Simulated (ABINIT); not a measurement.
**Ca2Ge (Fm-3m): G0W0 in ABINIT against the plane-wave cutoff**

Aim: move the plane-wave cutoff of a G0W0 run on Ca2Ge (Fm-3m) over a wide range.

Method: LDA and many-body steps on it, plane waves, in ABINIT 10.8.3.

## 1. Set-up

It takes space group Fm-3m (No. 225, cubic). The conventional cell has a = 7.187 Å, b = 7.187 Å, c = 7.187 Å, α = 90.00°, β = 90.00°, γ = 90.00°. Ca has 4 Ge at 3.11 Å nearest. Nearest to Ge lie 8 Ca at 3.11 Å. Farther neighbours are not listed.

Structure file:

```cif
data_structure
_symmetry_space_group_name_H-M 'Fm-3m'
_symmetry_Int_Tables_number 225
_cell_length_a 7.1874
_cell_length_b 7.1874
_cell_length_c 7.1874
_cell_angle_alpha 90.000
_cell_angle_beta 90.000
_cell_angle_gamma 90.000
_cell_volume 371.29
loop_
_atom_site_label
_atom_site_type_symbol
_atom_site_symmetry_multiplicity
_atom_site_Wyckoff_symbol
_atom_site_fract_x
_atom_site_fract_y
_atom_site_fract_z
_atom_site_occupancy
Ca1 Ca 8 c 0.25000 0.25000 0.75000 1
Ge1 Ge 4 a 0.00000 0.00000 0.00000 1
```

The cell and positions are those that the Materials Project relaxed with its own functionals (PBE, PBE+U or r2SCAN), kept fixed.

## 2. Empty states on the mesh, 2×2×2 mesh, 183 bands

This step: ABINIT 10.8.3; DFT, LDA, plane waves, norm-conserving pseudopotentials.

The sums over transitions need many empty states on a uniform mesh; this step solves for them.

Contents of run.abi:

```
acell 3*1.0 Angstrom
rprim 
  -0.000000000000 3.593705330000 3.593705330000
  3.593705330000 -0.000000000000 3.593705330000
  3.593705330000 3.593705330000 -0.000000000000
ntypat 2
znucl 20 32
natom 3
typat 1 1 2
xred 
  0.750000000000 0.750000000000 0.750000000000
  0.250000000000 0.250000000000 0.250000000000
  0.000000000000 0.000000000000 0.000000000000
pp_dirpath "pseudos"
pseudos "Ca.upf, Ge.upf"
ecut 35
ngkpt 2 2 2
nshiftk 1
shiftk 0 0 0
kptopt 1
chksymbreak 0
iscf -2
irdden 1
istwfk *1
nband 183
nbdbuf 16
tolwfr 1e-09
nstep 60
prtvol 0
indata_prefix "in"
outdata_prefix "out"
tmpdata_prefix "tmp"
```

The run is started by

```
> OMP_NUM_THREADS=1 mpirun -n 4 abinit run.abi > log
```

Numbers of over 12 decimals in the logs are rounded to 6 here.

Log:

```text
.Version 10.8.3 of ABINIT. v10.8.2 released Aug 2026.

 Symmetries : space group Fm -3 m (#225); Bravais cF (face-center cubic)
[... echo of the input left out ...]
== DATASET  1 ==================================================================
-   mpi_nproc: 4, omp_nthreads: 1 (-1 if OMP is not activated)
-    --> not optimal distribution: autoparal keyword recommended in input file <--

--- !DatasetInfo
iteration_state: {dtset: 1, }
dimensions: {natom: 3, nkpt: 3, mband: 183, nsppol: 1, nspinor: 1, nspden: 1, mpw: 6230, }
cutoff_energies: {ecut:  35.0, pawecutdg:  -1.0, }
[...]
2.63291    2.67587    2.67587    2.67587    2.68638    2.68638    2.68638    2.70875
   2.70875    2.70875    2.75959    2.75959    2.76132    2.76132    2.76132    2.79664
   2.79664    2.79664    2.89168    2.89175    2.89226    2.93366    2.93462
 prteigrs : prtvol=0 or 1, do not print more k-points.

== END DATASET(S) ==============================================================
================================================================================

 -outvars: echo values of variables after computation  --------
            nband         183
             nkpt           3
          spgroup         225
 [... the other variables as echoed above ...]

 Calculation completed.
```

Elapsed: 60 s, on 4 MPI ranks of Arm Neoverse V1, shared host; peak memory 0.38 GiB.

This step gave:

```
gap                                                           : 0.5483 eV
k of the valence top                                          : 0.5, 0.5, 0
k of the conduction bottom                                    : 0.5, 0.5, 0
least direct gap                                              : 0.5483 eV
k points computed                                             : 3
lowest point of the top converged band, above the valence top : 69.6606 eV
```

On this mesh the gap is 0.548 eV.

The density comes from a self-consistent run that is not shown.

## 3. Empty states on the mesh, 2×2×2 mesh, 59 bands

run.abi: that of step 2 with these lines changed.

```diff
@@ -15,3 +15,3 @@
 pseudos "Ca.upf, Ge.upf"
-ecut 35
+ecut 21
 ngkpt 2 2 2
@@ -24,4 +24,4 @@
 istwfk *1
-nband 183
-nbdbuf 16
+nband 59
+nbdbuf 4
 tolwfr 1e-09
```

Log:

```text
.Version 10.8.3 of ABINIT. v10.8.2 released Aug 2026.

 Symmetries : space group Fm -3 m (#225); Bravais cF (face-center cubic)
[... echo of the input left out ...]
== DATASET  1 ==================================================================
-   mpi_nproc: 4, omp_nthreads: 1 (-1 if OMP is not activated)
-    --> not optimal distribution: autoparal keyword recommended in input file <--

--- !DatasetInfo
iteration_state: {dtset: 1, }
dimensions: {natom: 3, nkpt: 3, mband: 59, nsppol: 1, nspinor: 1, nspden: 1, mpw: 2891, }
cutoff_energies: {ecut:  21.0, pawecutdg:  -1.0, }
[...]
0.74410    0.81460    0.81460    0.81460    0.88042    0.88042    0.88042    0.89441
   0.89441    1.02723    1.02723    1.02723    1.04985    1.04985    1.04985    1.06179
   1.06852    1.06853    1.06861
 prteigrs : prtvol=0 or 1, do not print more k-points.

== END DATASET(S) ==============================================================
================================================================================

 -outvars: echo values of variables after computation  --------
            nband          59
             nkpt           3
          spgroup         225
 [... the other variables as echoed above ...]

 Calculation completed.
```

Run time: 9 s. Hardware: 4 MPI ranks; peak memory 0.25 GiB; 36 s of CPU time.

Numbers from this step:

```
gap                                                           : 0.5837 eV
k of the valence top                                          : 0.5, 0.5, 0
k of the conduction bottom                                    : 0.5, 0.5, 0
least direct gap                                              : 0.5837 eV
k points computed                                             : 3
lowest point of the top converged band, above the valence top : 23.20 eV
```

On this mesh the gap is 0.584 eV.

## 4. Empty states on the mesh, 2×2×2 mesh, 59 bands

run.abi: that of step 3 with these lines changed.

```diff
@@ -15,3 +15,3 @@
 pseudos "Ca.upf, Ge.upf"
-ecut 21
+ecut 28
 ngkpt 2 2 2
```

Log:

```text
.Version 10.8.3 of ABINIT. v10.8.2 released Aug 2026.

 Symmetries : space group Fm -3 m (#225); Bravais cF (face-center cubic)
[... echo of the input left out ...]
== DATASET  1 ==================================================================
-   mpi_nproc: 4, omp_nthreads: 1 (-1 if OMP is not activated)
-    --> not optimal distribution: autoparal keyword recommended in input file <--

--- !DatasetInfo
iteration_state: {dtset: 1, }
dimensions: {natom: 3, nkpt: 3, mband: 59, nsppol: 1, nspinor: 1, nspden: 1, mpw: 4477, }
cutoff_energies: {ecut:  28.0, pawecutdg:  -1.0, }
[...]
0.74234    0.81689    0.81689    0.81689    0.85941    0.85941    0.85941    0.88531
   0.88531    1.02549    1.02549    1.02549    1.04833    1.04833    1.04833    1.06705
   1.06804    1.06805    1.06806
 prteigrs : prtvol=0 or 1, do not print more k-points.

== END DATASET(S) ==============================================================
================================================================================

 -outvars: echo values of variables after computation  --------
            nband          59
             nkpt           3
          spgroup         225
 [... the other variables as echoed above ...]

 Calculation completed.
```

Elapsed: 13 s, on 4 MPI ranks; peak memory 0.28 GiB; 52 s of CPU time.

This step gave:

```yaml
gap: 0.5505 eV
k_of_the_valence_top: 0.5, 0.5, 0
k_of_the_conduction_bottom: 0.5, 0.5, 0
least_direct_gap: 0.5505 eV
k_points_computed: 3
lowest_point_of_the_top_converged_band_above_the_valence_top: 23.18 eV
```

On this mesh the gap is 0.550 eV.

## 5. Empty states on the mesh, 2×2×2 mesh, 59 bands

run.abi: that of step 4 with these lines changed.

```diff
@@ -15,3 +15,3 @@
 pseudos "Ca.upf, Ge.upf"
-ecut 28
+ecut 44
 ngkpt 2 2 2
```

Log:

```text
.Version 10.8.3 of ABINIT. v10.8.2 released Aug 2026.

 Symmetries : space group Fm -3 m (#225); Bravais cF (face-center cubic)
[... echo of the input left out ...]
== DATASET  1 ==================================================================
-   mpi_nproc: 4, omp_nthreads: 1 (-1 if OMP is not activated)
-    --> not optimal distribution: autoparal keyword recommended in input file <--

--- !DatasetInfo
iteration_state: {dtset: 1, }
dimensions: {natom: 3, nkpt: 3, mband: 59, nsppol: 1, nspinor: 1, nspden: 1, mpw: 8801, }
cutoff_energies: {ecut:  44.0, pawecutdg:  -1.0, }
[...]
0.74219    0.81696    0.81696    0.81696    0.85662    0.85662    0.85662    0.88438
   0.88438    1.02531    1.02531    1.02531    1.04820    1.04820    1.04820    1.06733
   1.06795    1.06796    1.06889
 prteigrs : prtvol=0 or 1, do not print more k-points.

== END DATASET(S) ==============================================================
================================================================================

 -outvars: echo values of variables after computation  --------
            nband          59
             nkpt           3
          spgroup         225
 [... the other variables as echoed above ...]

 Calculation completed.
```

Elapsed: 26 s, on 4 MPI ranks; peak memory 0.34 GiB.

This step gave:

```
gap                                                           : 0.5480 eV
k of the valence top                                          : 0.5, 0.5, 0
k of the conduction bottom                                    : 0.5, 0.5, 0
least direct gap                                              : 0.5480 eV
k points computed                                             : 3
lowest point of the top converged band, above the valence top : 23.17 eV
```

On this mesh the gap is 0.548 eV.

## 6. Screening, 2×2×2 mesh, 55 bands, screening to 106.1 eV

The RPA dielectric matrix is built and inverted for each q.

This step: RPA screening on LDA, plane waves, norm-conserving pseudopotentials.

run.abi: that of step 5 with these lines changed.

```diff
@@ -15,3 +15,3 @@
 pseudos "Ca.upf, Ge.upf"
-ecut 44
+ecut 21
 ngkpt 2 2 2
@@ -21,10 +21,11 @@
 chksymbreak 0
-iscf -2
-irdden 1
 istwfk *1
-nband 59
-nbdbuf 4
-tolwfr 1e-09
-nstep 60
-prtvol 0
+occopt 1
+irdwfk 1
+optdriver 3
+nband 55
+ecuteps 3.9
+inclvkb 2
+awtr 1
+symchi 1
 indata_prefix "in"
```

Log:

```text
.Version 10.8.3 of ABINIT. v10.8.2 released Aug 2026.

 Symmetries : space group Fm -3 m (#225); Bravais cF (face-center cubic)
[... echo of the input left out ...]
== DATASET  1 ==================================================================
-   mpi_nproc: 4, omp_nthreads: 1 (-1 if OMP is not activated)

--- !DatasetInfo
iteration_state: {dtset: 1, }
dimensions: {natom: 3, nkpt: 3, mband: 55, nsppol: 1, nspinor: 1, nspden: 1, mpw: 2891, }
cutoff_energies: {ecut:  21.0, pawecutdg:  -1.0, }
electrons: {nelect:   3.40000000E+01, charge:   0.00000000E+00, occopt:   1.00000000E+00, tsmear:   1.00000000E-02, }

 SCREENING: Calculation of the susceptibility and dielectric matrices

 Based on a program developped by R.W. Godby, V. Olevano, G. Onida, and L. Reining.
 Incorporated in ABINIT by V. Olevano, G.-M. Rignanese, and M. Torrent.
.Using double precision arithmetic ; gwpc =  8

[... cell and pseudopotentials left out ...]
--------------------------------------------------------------------------------

 ==== K-mesh for the wavefunctions ====
 Number of points in the irreducible wedge :     3
[... list of points left out ...]
 Together with 48 symmetry operations and time-reversal symmetry
 yields     8 points in the full Brillouin Zone.

 ==== Q-mesh for the screening function ====
 Number of points in the irreducible wedge :     3
[... list of points left out ...]
 Together with 48 symmetry operations and time-reversal symmetry
 yields     8 points in the full Brillouin Zone.

 setmesh: FFT mesh size selected  =    30x   30x   30
          total number of points  =        27000

 vcoul_init : cutoff-mode = AUXILIARY_FUNCTION
 q-points for optical limit:   1
     1)      0.000010    0.000020    0.000030

- screening: taking advantage of time-reversal symmetry
- Maximum band index for partially occupied states nbvw = 17
- Remaining bands to be divided among processors   nbcw = 38
- Number of bands treated by each node ~9

 Number of electrons calculated from density =   34.0000; Expected =   34.0000
 average of density, n =  0.054278
 r_s =    1.6384
 omega_plasma =   22.4734 [eV]

 calculating chi0 at frequencies [eV] :
  1    0.000000E+00    0.000000E+00
  2    0.000000E+00    2.247336E+01

--------------------------------------------------------------------------------
  q-point number  1        q = ( 0.000000, 0.000000, 0.000000) [r.l.u.]
--------------------------------------------------------------------------------
[... chi0 elements left out ...]
 For q-point:  0.000010 0.000020 0.000030
  dielectric constant =  57.7373
  dielectric constant without local fields =  76.2147

  Average fulfillment of the sum rule on Im[epsilon] for q-point    1 :     38.80  [%]
[... wings left out ...]
  q-point number  2        q = ( 0.500000, 0.000000, 0.000000) [r.l.u.]
--------------------------------------------------------------------------------
[... chi0 elements left out ...]
  Average fulfillment of the sum rule on Im[epsilon] for q-point    2 :     46.12  [%]

 [... 1 further q-points ...]
```

Elapsed: 4.3 s, on 4 MPI ranks; peak memory 0.43 GiB; 17 s of CPU time.

Numbers from this step:

```yaml
eps_infinity_with_local_fields_on_this_mesh_along_the_program_s_q_direction: 57.74
the_same_without_local_fields: 76.21
plasma_frequency: 22.47 eV
plane_waves_in_the_screening_matrix: 259
```

Local fields lower ε∞ by 24 %. On a Γ-centred mesh this coarse the value itself is usually too large, while a short band sum pulls it down.

## 7. 21 Ha

This step: G0W0 on LDA, plane waves, norm-conserving pseudopotentials.

run.abi: that of step 6 with these lines changed.

```diff
@@ -24,8 +24,17 @@
 irdwfk 1
-optdriver 3
+optdriver 4
 nband 55
+gwcalctyp 0
+ecutsigx 21
+symsigma 1
+nkptgw 2
+kptgw 
+  0.5000000000 0.5000000000 0.0000000000
+  0.0000000000 0.0000000000 0.0000000000
+bdgw 
+  16 19
+  15 20
 ecuteps 3.9
-inclvkb 2
-awtr 1
-symchi 1
+irdscr 1
+ppmodel 1
 indata_prefix "in"
```

Log:

```text
.Version 10.8.3 of ABINIT. v10.8.2 released Aug 2026.

 Symmetries : space group Fm -3 m (#225); Bravais cF (face-center cubic)
[... echo of the input left out ...]
== DATASET  1 ==================================================================
-   mpi_nproc: 4, omp_nthreads: 1 (-1 if OMP is not activated)

--- !DatasetInfo
iteration_state: {dtset: 1, }
dimensions: {natom: 3, nkpt: 3, mband: 55, nsppol: 1, nspinor: 1, nspden: 1, mpw: 2891, }
cutoff_energies: {ecut:  21.0, pawecutdg:  -1.0, }
electrons: {nelect:   3.40000000E+01, charge:   0.00000000E+00, occopt:   1.00000000E+00, tsmear:   1.00000000E-02, }

 SIGMA: Calculation of the GW corrections

 Based on a program developped by R.W. Godby, V. Olevano, G. Onida, and L. Reining.
 Incorporated in ABINIT by V. Olevano, G.-M. Rignanese, and M. Torrent.
.Using double precision arithmetic ; gwpc =  8

[... cell and pseudopotentials left out ...]
--------------------------------------------------------------------------------

 ==== K-mesh for the wavefunctions ====
 Number of points in the irreducible wedge :     3
[... list of points left out ...]
 Together with 48 symmetry operations and time-reversal symmetry
 yields     8 points in the full Brillouin Zone.

 ==== Q-mesh for screening function ====
 Number of points in the irreducible wedge :     3
[... list of points left out ...]
 Together with 48 symmetry operations and time-reversal symmetry
 yields     8 points in the full Brillouin Zone.

 vcoul_init : cutoff-mode = AUXILIARY_FUNCTION
 q-points for optical limit:   1
     1)      0.000010    0.000020    0.000030
 setmesh: FFT mesh size selected  =    40x   40x   40
          total number of points  =        64000

 Number of electrons calculated from density =   34.0000; Expected =   34.0000
 average of density, n =  0.054278
 r_s =    1.6384
 omega_plasma =   22.4734 [eV]

 === KS Band Gaps ===
  >>>> For spin  1
   Minimum direct gap =   0.5837 [eV], located at k-point      :   0.5000  0.5000  0.0000
   Fundamental gap    =   0.5837 [eV], Top of valence bands at :   0.5000  0.5000  0.0000
                                       Bottom of conduction at :   0.5000  0.5000  0.0000
 SIGMA fundamental parameters:
 PLASMON POLE MODEL  1
 number of plane-waves for SigmaX                 2891
 number of plane-waves for SigmaC and W            259
 number of plane-waves for wavefunctions          2891
 number of bands                                    55
 number of independent spin polarizations            1
 number of spinorial components                      1
 number of k-points in IBZ                           3
 number of q-points in IBZ                           3
 number of symmetry operations                      48
 number of k-points in BZ                            8
 number of q-points in BZ                            8
 number of frequencies for dSigma/dE                 9
 frequency step for dSigma/dE [eV]                0.25
 number of omega for Sigma on real axis              0
 max omega for Sigma on real axis  [eV]           0.00
 zcut for avoiding poles [eV]                     0.10

 EPSILON^-1 parameters (SCR file):
 dimension of the eps^-1 matrix on file            259
 dimension of the eps^-1 matrix used               259
 number of plane-waves for wavefunctions          2891
 number of bands                                    55
 number of q-points in IBZ                           3
 number of frequencies                               2
 number of real frequencies                          1
 number of imag frequencies                          1

 matrix elements of self-energy operator (all in [eV])

 Perturbative Calculation

--- !SelfEnergy_ee
iteration_state: {dtset: 1, }
kpoint     : [   0.500,    0.500,    0.000, ]
spin       : 1
KS_gap     :    0.584
QP_gap     :    1.195
Delta_QP_KS:    0.611
data: !SigmaeeData |
     Band     E0 <VxcDFT>   SigX SigC(E0)      Z dSigC/dE  Sig(E)    E-E0       E
       16   3.454 -10.783 -12.502   1.813   0.774  -0.292 -10.710   0.073   3.526
       17   3.454 -10.783 -12.502   1.813   0.774  -0.292 -10.710   0.073   3.526
       18   4.037  -8.110  -3.835  -3.406   0.786  -0.272  -7.426   0.684   4.721
       19   5.168 -10.679  -5.166  -3.847   0.777  -0.288  -9.385   1.294   6.462

--- !SelfEnergy_ee
iteration_state: {dtset: 1, }
kpoint     : [   0.000,    0.000,    0.000, ]
spin       : 1
KS_gap     :    1.466
QP_gap     :    1.766
Delta_QP_KS:    0.300
data: !SigmaeeData |
     Band     E0 <VxcDFT>   SigX SigC(E0)      Z dSigC/dE  Sig(E)    E-E0       E
       15   3.067 -11.001 -12.103   1.571   0.772  -0.296 -10.639   0.362   3.429
       16   3.067 -11.001 -12.103   1.571   0.772  -0.296 -10.639   0.362   3.429
       17   3.067 -11.001 -12.103   1.571   0.772  -0.296 -10.639   0.362   3.429
       18   4.533  -9.187  -4.985  -3.358   0.786  -0.273  -8.524   0.662   5.195
       19   5.328 -11.757  -5.690  -4.004   0.772  -0.296 -10.165   1.592   6.920
       20   5.328 -11.757  -5.690  -4.004   0.772  -0.296 -10.165   1.592   6.920

== END DATASET(S) ==============================================================
================================================================================

 -outvars: echo values of variables after computation  --------
           etotal      0.0000000000E+00
            nband          55
             nkpt           3
          spgroup         225
 [... the other variables as echoed above ...]

 Calculation completed.
```

Run time: 4.4 s. Hardware: 4 MPI ranks; peak memory 0.48 GiB.

This step gave:

```yaml
g0w0_gap_on_the_points_computed: 1.195 eV
starting_gap_on_the_mesh: 0.5837 eV
k_of_the_valence_top: 0.5, 0.5, 0
k_of_the_conduction_bottom: 0.5, 0.5, 0
z_at_the_valence_top: 0.774
z_at_the_conduction_bottom: 0.786
least_direct_g0w0_gap_on_the_computed_points: 1.195 eV
```

[end of part 1 of 2]

[Paths, hosts, dates, memory and timing lines, banners, echoed tables and standing remarks are left out of the program output.]

[Logs are printed without paths, hosts, clocks, repeated set-up lines and the standing remarks that a program may print on its own settings, such as how far it seeks lower states.]

[Runs of the session that timed out or met a known fault of the program may be left out.]

[Hosts, paths, dates, database ids (printed as entryN), source tags and the programs' standing remarks are cut or masked in the printed files.]

[G0W0 gaps are taken among the corrected bands and points alone; a level outside them can change the order at an edge.]

[Where the unnamed code stands beside ABINIT at settings called matched, ABINIT's density can come from a denser mesh and the files from another edition; pairs whose starting gaps differed by over 0.03 eV were left out, so agreement reads better than it is.]
